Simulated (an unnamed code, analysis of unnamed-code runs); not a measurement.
## Li5SbO5 (C2/m): a line between two O sites for an added hole

Question: does an added hole stay on the O atom where it is started in Li5SbO5 (C2/m), and if so, how high is the barrier for a hop to another O site nearby? Model: a cell of 88 host atoms.

Program: the unnamed code. Level of theory: plane-wave PAW DFT, PBEsol+U; relaxation of all atoms of a supercell at fixed charge in a uniform background; PAW set soft_1. Results are calculated unless marked as measured.

Report form: the programs' logs are mostly left out.

### Step 1. The starting structure

The cell holds 88 atoms: 40 Li, 8 Sb and 40 O. Its edges and angles: a = 10.475 Å, b = 10.475 Å, c = 11.598 Å, α = 107.4°, β = 107.4°, γ = 45.2°. It derives from Li5SbO5 (space group C2/m). Nearest the centre at fractional (0.497, 0.497, 0.377): O73 at 1.39 Å, O9 at 1.39 Å, Sb83 at 1.41 Å, Li68 at 1.49 Å, O41 at 2.46 Å, O63 at 2.46 Å, Li25 at 2.69 Å, Li47 at 2.69 Å.

Hubbard terms: O p 7.0 eV. They were chosen, not fitted, to curb self-interaction in the shells named, the trial site's among them. The two sites are O73 and O9. The cell's shortest repeat is 8.1 Å.

### Step 2. The cell without the carrier

The neutral cell is relaxed first, from small random displacements, so that bond lengths and moments with the carrier can be set beside those of a relaxed cell without it.

File neutral.relax/input.yaml:

```yaml
crystal:
  lattice:
    - [9.66988328, -4.02806363, -0.00432597]
    - [9.66988328, 4.02806363, -0.00432597]
    - [-3.76088985, 0.0, 10.97124314]
  atoms:
    - { symbol: Li, position: [0.144155, 0.144155, 0.328552] }
    - { symbol: Li, position: [0.0, 0.0, 0.25] }
    - { symbol: Li, position: [0.344286, 0.344286, 0.430021] }
    - { symbol: Li, position: [0.155714, 0.155714, 0.069979] }
    - { symbol: Li, position: [0.355845, 0.355845, 0.171448] }
    - { symbol: Sb, position: [0.0, 0.0, 0.0] }
    - { symbol: O, position: [0.072526, 0.072526, 0.412908] }
    - { symbol: O, position: [0.25, 0.25, 0.0] }
[... 76 atom lines left out ...]
    - { symbol: O, position: [0.75, 0.75, 0.5] }
    - { symbol: O, position: [0.921046, 0.921046, 0.840732] }
    - { symbol: O, position: [0.578954, 0.578954, 0.659268] }
    - { symbol: O, position: [0.927474, 0.927474, 0.587092] }
basis:
  ecutwfc: 420
  xc_grid: 2
hamiltonian:
  xc: pbesol
  hubbard:
    sites: [{ species: O, l: p, u_eff: 7.0 }]
    projectors: ortho-atomic
  pseudopotentials: { kind: paw, paw: { folder: soft_1 }, xc_functional: pbe }
kpoints:
  mp_grid: { grid: [1, 1, 1] }
scf:
  occupations: { method: fermi_dirac, width: 0.01 }
  max_iter: 120
  lower_state_search: "off"
output:
  forces: true
relax:
  f_tol: 0.02
  max_steps: 70
  random_displacement: { amplitude: 0.04, seed: 8000 }
checkpoint:
  write: "../neutral.relax.run"
  compress: false
  write_wavefunctions: true
  write_every: 100000
```

Launch:

```console
$ dft run input.yaml --threads 8 --pin off --max-ram 18841MiB --backend cpu --events-out ev --progress --plain --runs-dir out
```

Wall time 19 s (8 threads of Arm Neoverse V2, shared host); peak memory 1.3 GiB.

The largest displacement from an ideal site is 0.079 Å.

### Step 3. The hole on the first site

The nearest neighbour or neighbours of the site start displaced and the site's starting moment is changed by the carrier's spin, since a carrier doesn't trap itself in the undistorted lattice.

File A.relax/input.yaml:

```yaml
crystal:
  lattice:
    - [9.66988328, -4.02806363, -0.00432597]
    - [9.66988328, 4.02806363, -0.00432597]
    - [-3.76088985, 0.0, 10.97124314]
  atoms:
    - { symbol: Li, position: [0.140016, 0.139754, 0.326251] }
    - { symbol: Li, position: [0.000135, -0.000327, 0.250277] }
    - { symbol: Li, position: [0.345746, 0.345428, 0.432118] }
    - { symbol: Li, position: [0.154424, 0.154175, 0.068446] }
    - { symbol: Li, position: [0.360165, 0.359841, 0.174277] }
    - { symbol: Sb, position: [0.000157, -0.0002, 0.000252] }
    - { symbol: O, position: [0.071399, 0.070985, 0.414275] }
    - { symbol: O, position: [0.250122, 0.249786, 0.000328] }
[... 76 atom lines left out ...]
    - { symbol: O, position: [0.750094, 0.749781, 0.500326] }
    - { symbol: O, position: [0.921819, 0.921861, 0.844227] }
    - { symbol: O, position: [0.578109, 0.577921, 0.656343] }
    - { symbol: O, position: [0.928745, 0.928636, 0.586225] }
total_charge: 1
basis:
  ecutwfc: 420
  xc_grid: 2
hamiltonian:
  xc: pbesol
  hubbard:
    sites: [{ species: O, l: p, u_eff: 7.0 }]
    projectors: ortho-atomic
  pseudopotentials: { kind: paw, paw: { folder: soft_1 }, xc_functional: pbe }
kpoints:
  mp_grid: { grid: [1, 1, 1] }
magnetization:
  spin_polarized: true
  initial_magnetization: 1
  spin_locking: { lock_magnetization: hard }
scf:
  occupations: { method: fermi_dirac, width: 0.01 }
  max_iter: 120
  lower_state_search: "off"
output:
  forces: true
relax:
  f_tol: 0.015
  max_steps: 70
  escape_saddle: false
checkpoint:
  write: "../A.relax.run"
  compress: false
  write_wavefunctions: true
  write_every: 100000
```

Run time: 65 s. Hardware: 8 threads; peak memory 2 GiB; 8.1 min of CPU time.

Step by step:

```
step  energy less that of the first step (eV)  largest force component (eV/Å)
   1                                   0.0000                          2.7278
   2                                  -0.3894                          0.6499
   3                                  -0.4761                          0.1648
   4                                  -0.4988                          0.2044
   5                                  -0.5061                          0.0984
   6                                  -0.4873                          0.5072
   7                                  -0.5113                          0.0554
   8                                  -0.5118                          0.0390
   9                                  -0.5122                          0.0105
  10                                  -0.5122                          0.0105
```

Relaxation step 6 was tried and not accepted.

The atoms that moved most (Å):

| atom | dx | dy | dz | length |
| --- | --- | --- | --- | --- |
| Li79 | -0.131 | 0.001 | 0.077 | 0.152 |
| O41 | 0.113 | -0.034 | -0.044 | 0.126 |
| O63 | 0.111 | 0.034 | -0.044 | 0.124 |
| O73 | 0.099 | 0.000 | -0.040 | 0.106 |
| Li59 | -0.073 | -0.034 | 0.040 | 0.090 |
| Li37 | -0.073 | 0.034 | 0.040 | 0.090 |
| Li15 | 0.029 | 0.000 | 0.075 | 0.080 |
| Li3 | -0.070 | 0.000 | 0.017 | 0.072 |

The moves above count from the input, in which the site's nearest neighbours were already displaced; the distances below compare with the cell without the carrier.

Distances from O73 without and with the hole:

```
atom  without (Å)  with (Å)
Li67         1.92      1.98
Sb83         1.95      2.15
Li68         1.95      2.06
Li81         1.98      2.07
Li25         2.06      2.27
Li47         2.06      2.27
```

The largest changes of the moments are 0.78 μB on O73, 0.01 μB on O63 and 0.01 μB on O41. The largest part sits on the chosen site.

### Step 4. The hole on the second site

The same start is made on the second site, to get the end of the hop.

File B.relax/input.yaml:

```yaml
crystal:
  lattice:
    - [9.66988328, -4.02806363, -0.00432597]
    - [9.66988328, 4.02806363, -0.00432597]
    - [-3.76088985, 0.0, 10.97124314]
  atoms:
    - { symbol: Li, position: [0.140016, 0.139754, 0.326251] }
    - { symbol: Li, position: [0.000135, -0.000327, 0.250277] }
[... 6 atom lines left out ...]
    - { symbol: O, position: [0.421962, 0.421612, 0.344153], spin: 1.0 }
[... 31 atom lines left out ...]
    - { symbol: O, position: [0.249987, 0.749704, 0.500204] }
[... 21 atom lines left out ...]
    - { symbol: O, position: [0.750098, 0.249815, 0.500207] }
[... 4 atom lines left out ...]
    - { symbol: Li, position: [0.505577, 0.505363, 0.243834] }
[... 4 atom lines left out ...]
    - { symbol: O, position: [0.571245, 0.571063, 0.41427] }
[... 9 atom lines left out ...]
    - { symbol: Sb, position: [0.506044, 0.505748, 0.512371] }
[... 4 atom lines left out ...]
    - { symbol: O, position: [0.928745, 0.928636, 0.586225] }
total_charge: 1
basis:
  ecutwfc: 420
  xc_grid: 2
hamiltonian:
  xc: pbesol
  hubbard:
    sites: [{ species: O, l: p, u_eff: 7.0 }]
    projectors: ortho-atomic
  pseudopotentials: { kind: paw, paw: { folder: soft_1 }, xc_functional: pbe }
kpoints:
  mp_grid: { grid: [1, 1, 1] }
magnetization:
  spin_polarized: true
  initial_magnetization: 1
  spin_locking: { lock_magnetization: hard }
scf:
  occupations: { method: fermi_dirac, width: 0.01 }
  max_iter: 120
  lower_state_search: "off"
output:
  forces: true
relax:
  f_tol: 0.015
  max_steps: 70
  escape_saddle: false
checkpoint:
  write: "../B.relax.run"
  compress: false
  write_wavefunctions: true
  write_every: 100000
```

Wall time 74 s (8 threads); peak memory 2 GiB; 9.2 min of CPU time.

Distances from O9 without and with the hole:

```
atom  without (Å)  with (Å)
 Li5         1.94      2.07
Sb83         1.95      2.14
 Li3         2.05      2.13
Li45         2.10      2.34
Li23         2.10      2.34
Li68         2.13      2.36
```

The largest changes of the moments are 0.81 μB on O9, 0.01 μB on O63 and 0.01 μB on O41. The largest part sits on the chosen site.

### Step 5. Points on the line between the two structures

All atoms move on the straight line between the two relaxed structures, 2.96 amu^1/2 Å long in mass-weighted terms. Each point starts from the state of the point before, once from either end, so that both localised states can be followed; the midpoint is also started with the carrier shared.

File A.x0500/input.yaml:

```yaml
crystal:
  lattice:
    - [9.66988328, -4.02806363, -0.00432597]
    - [9.66988328, 4.02806363, -0.00432597]
    - [-3.76088985, 0.0, 10.97124314]
  atoms:
    - { symbol: Li, position: [0.140221, 0.139904, 0.323485] }
    - { symbol: Li, position: [0.001066, 0.000724, 0.247289] }
[... 6 atom lines left out ...]
    - { symbol: O, position: [0.421495, 0.421182, 0.342974] }
[... 31 atom lines left out ...]
    - { symbol: O, position: [0.254823, 0.745721, 0.49468] }
[... 21 atom lines left out ...]
    - { symbol: O, position: [0.746042, 0.254517, 0.494672] }
[... 4 atom lines left out ...]
    - { symbol: Li, position: [0.501723, 0.50146, 0.242907] }
[... 4 atom lines left out ...]
    - { symbol: O, position: [0.572398, 0.572092, 0.412159], spin: 1.0 }
[... 9 atom lines left out ...]
    - { symbol: Sb, position: [0.500871, 0.500554, 0.507967] }
[... 4 atom lines left out ...]
    - { symbol: O, position: [0.929021, 0.928721, 0.585379] }
total_charge: 1
basis:
  ecutwfc: 420
  xc_grid: 2
hamiltonian:
  xc: pbesol
  hubbard:
    sites: [{ species: O, l: p, u_eff: 7.0 }]
    projectors: ortho-atomic
  pseudopotentials: { kind: paw, paw: { folder: soft_1 }, xc_functional: pbe }
kpoints:
  mp_grid: { grid: [1, 1, 1] }
magnetization:
  spin_polarized: true
  initial_magnetization: 1
  spin_locking: { lock_magnetization: hard }
scf:
  occupations: { method: fermi_dirac, width: 0.01 }
  max_iter: 120
  lower_state_search: "off"
output:
  forces: true
  eigenvalues: true
  eigenstates: { localisation: true }
  write_density: true
  write_potential: true
  volumetric_format: npy
checkpoint:
  read: "../A.x0375.run"
  write: "../A.x0500.run"
  compress: false
  write_wavefunctions: true
  write_every: 100000
```

It took 14 s on 8 threads; peak memory 1.9 GiB; 1.7 min of CPU time.

States next to the filling edge at the first k-point, on the run's own zero (eigenstates.tsv). The participation number counts the atoms that a state is spread over, of 88; bands count from 0.

```
spin  band  energy (eV)  occupation  participation  largest share on  share
down   233        2.820        1.00           26.7               O86   0.08
down   234        2.831        1.00           16.5                O9   0.19
down   235        2.862        1.00           14.0               O30   0.12
down   236        2.990        1.00           23.6               O32   0.09
down   237        3.063        1.00           13.1                O9   0.22
down   238        3.080        1.00            4.4                O9   0.46
down   239        5.106        0.00            1.7               O73   0.76
down   240        8.095        0.00           26.6              Sb83   0.12
down   241        8.653        0.00           29.3              Sb39   0.08
down   242        9.010        0.00           35.1              Sb28   0.06
down   243        9.147        0.00           23.6              Sb28   0.09
  up   234        2.819        1.00           27.8               O86   0.07
  up   235        2.827        1.00           17.1                O9   0.17
  up   236        2.859        1.00           14.3               O30   0.12
  up   237        2.989        1.00           24.4               O32   0.08
  up   238        3.059        1.00            4.6                O9   0.44
  up   239        3.062        1.00           12.9                O9   0.22
  up   240        8.058        0.00           24.0              Sb83   0.13
  up   241        8.637        0.00           29.5              Sb39   0.08
  up   242        9.007        0.00           34.8              Sb28   0.06
  up   243        9.145        0.00           23.5              Sb28   0.09
  up   244       10.004        0.00           25.1              Li35   0.10
```

Under PBEsol+U (7 eV) at the zone centre alone, the highest filled state is spin down, spread over 4 of 88 atoms, and the lowest empty one, 2.03 eV above it, is spin down, spread over 2 of 88 atoms.

The largest moments in the atoms' spheres: O73 0.77, O63 0.02, O41 0.02, O31 0.01, O53 0.01, O87 0.00 μB.

Spin density in the ac plane at fractional y = 0.497, through the centre, with atoms of Li and Sb within 0.45 Å of it.

Ten even steps from '_' (0.00 e/Å³) to '@' (0.55 e/Å³), each cell a mean:
```
__________________________________________________________
__________________________________________________________
__________________________________________________________
__________________________________________________________
__________________________________________________________
__________________________________________________________
__________________________________________________________
__________________________________________________________
__________________________________________________________
__________________________________________________________
__________________________________________________________
__________________________________________________________
____________________________________......________________
__________________________________--@@##::________________
__________________________________==@@++..________________
____________________________________..____________________
__________________________________________________________
__________________________________________________________
__________________________________________________________
__________________________________________________________
__________________________________________________________
__________________________________________________________
__________________________________________________________
__________________________________________________________
```
Columns run along a (10.5 Å), rows up along c (11.6 Å). Atoms in or near the plane, at fractional coordinates: Li at (0.00, 0.25), Sb at (0.00, 0.00), Li at (0.00, 0.75), Sb at (0.00, 0.50), Li at (0.50, 0.24), Sb at (0.50, 0.00), Li at (0.50, 0.76), Sb at (0.50, 0.51).

Valence density in the ac plane at fractional y = 0.497, through the centre, with atoms of Li and Sb within 0.45 Å of it. It is the smooth field of the valence electrons, not physical close to the nuclei.

Ten steps, logarithmic in the rise over the least value, from '0' (0 e/Å³) to '9' (13 e/Å³), each cell a mean:
```
97433210001258985333210001368
54455410002345544554310012345
23455310124543224554200134432
12332100245642112331001355531
33110000234422441100001244311
86100000011116872000000111126
74122210000015640122110000026
11344420001221101344310001221
12455310023543113454310124432
23343200135653333432100246643
76421000135545786321001245546
98521100112348997310000122369
97433210001247875332100001368
54455410002334433454200012345
23555310124543223553100235432
12332100245542112331001356531
32110000234421121100001244311
86100000011103774000000111026
73122210000005762122210000026
11244420001122212454310001221
12455310013443113454210124442
23343200135653233432100246643
77421000135545676321000245546
98521100122347997311000122369
```
Columns run along a (10.5 Å), rows up along c (11.6 Å). Atoms in or near the plane, at fractional coordinates: Li at (0.00, 0.25), Sb at (0.00, 0.00), Li at (0.00, 0.75), Sb at (0.00, 0.50), Li at (0.50, 0.24), Sb at (0.50, 0.00), Li at (0.50, 0.76), Sb at (0.50, 0.51).

Electrostatic potential energy in the ac plane at fractional y = 0.497, through the centre, with atoms of Li and Sb within 0.45 Å of it. With pseudopotentials it is smooth inside the atoms' cores, unlike the true potential.

Values in eV, 13 rows by 16 columns, each cell a mean:
```
-26  -9   1   9   9   8  -6 -29 -27  -9   0   9   9   8  -6 -29
  5   0   1   9   9   3  -6   2   5   0   1   9   9   3  -5   3
-10   4   9   9   9   5   4  -3 -11   5   9   9   9   6   6   1
-15   6   9   9   9   9   7 -11 -10   7   9   9   8   9   7 -10
  6   2  -3   9   9   8   0   6   5   2  -3   8   8   8   1   6
-23 -11   6   9   9   1 -11 -15 -26 -15   5   8   9   1 -11 -12
-34 -16   6   9   9   8  -7 -33 -34 -17   3   7   8   7  -8 -33
 -9  -6  -6   9  10   9   0  -9  -7  -7 -11   6   8   7  -3 -13
  5   6   9  10  10   0  -4   8   5   4   6   7   9   0  -4   7
-22   3  10  10  10  10   9  -8 -22   1   9   9   9  10   8 -11
  1   6   2  10   9  10   8  -1  -2   5   1   9   8   9   8   0
 -3  -2   3   9   9   3 -12   1  -4  -2   3   9   9   2 -12   1
-33 -20   5   9   9   6  -5 -27 -33 -20   6   9   9   6  -5 -27
```
Columns run along a (10.5 Å; values clipped at the 3rd and 97th percentile), rows up along c (11.6 Å). Atoms in or near the plane, at fractional coordinates: Li at (0.00, 0.25), Sb at (0.00, 0.00), Li at (0.00, 0.75), Sb at (0.00, 0.50), Li at (0.50, 0.24), Sb at (0.50, 0.00), Li at (0.50, 0.76), Sb at (0.50, 0.51).

Free energies from the first end:

| started from | fraction | energy (eV) | moment change on O73 (μB) | on O9 (μB) |
| --- | --- | --- | --- | --- |
| first site | 0 | 0.000 | 0.78 | 0.00 |
| first site | 0.125 | 0.038 | 0.78 | 0.00 |
| first site | 0.25 | 0.151 | 0.78 | 0.00 |
| first site | 0.375 | 0.338 | 0.78 | 0.00 |
| first site | 0.5 | 0.596 | 0.77 | 0.00 |
| first site | 0.625 | 0.925 | 0.76 | 0.00 |
| second site | 0.875 | -0.385 | 0.00 | 0.81 |
| second site | 0.75 | -0.271 | 0.00 | 0.81 |
| second site | 0.625 | -0.081 | 0.00 | 0.80 |
| second site | 0.5 | 0.182 | 0.00 | 0.79 |
| second site | 0.375 | 0.517 | 0.00 | 0.78 |
| shared | 0.5 | 0.182 | 0.00 | 0.79 |
| second site | 1 | -0.424 | 0.00 | 0.81 |

### Step 6. Results

```
barrier forward                               : 0.42 eV
barrier backward                              : 0.84 eV
distance of the two sites without the carrier : 2.74 Å
carrier at the midpoint                       : on one site
```

What this shows: On this line the hole must cross about 0.42 eV to hop 2.74 Å; the second site lies 0.42 eV lower, and the way back costs 0.84 eV. The top lies between computed points: the barrier is read where straight lines through the two branches cross, near a fraction of 0.41. At the midpoint the lowest state found keeps the carrier on one site, so the two localised curves cross in a cusp. This suggests weak coupling and a hop slower than the barrier alone implies, though U itself penalises the shared state. The start with the carrier shared fell onto one site. With an assumed attempt frequency of 1e13 per second the rate at 300 K would be 1e+06 per second for this barrier, if every crossing succeeded. A straight line need not be the lowest path, so the true barrier at this U can be lower, or higher if the ends can still break their symmetry. No run compares the localised hole with one spread in the band, so its binding is unknown and the barrier may exceed it. The program's search for lower electronic states was switched off in all runs, so that each state is followed; none is shown to be the lowest at its structure. No image-charge correction is applied; it nearly cancels along the line while the charge stays localised. What this leaves open: sampling at the zone centre alone can move energies of charged and open-shell states by tenths of an eV or more in cells of this size; the images are only 8.1 Å apart; gap and trapping depend on the U chosen (O p 7.0 eV); spin–orbit coupling, which can matter with heavy atoms, is left out.

[Logs are printed without paths, hosts, clocks, repeated set-up lines and the standing remarks that a program may print on its own settings, such as how far it seeks lower states.]

[Hosts, paths, dates, database ids (printed as entryN), source tags and the programs' standing remarks are cut or masked in the printed files.]
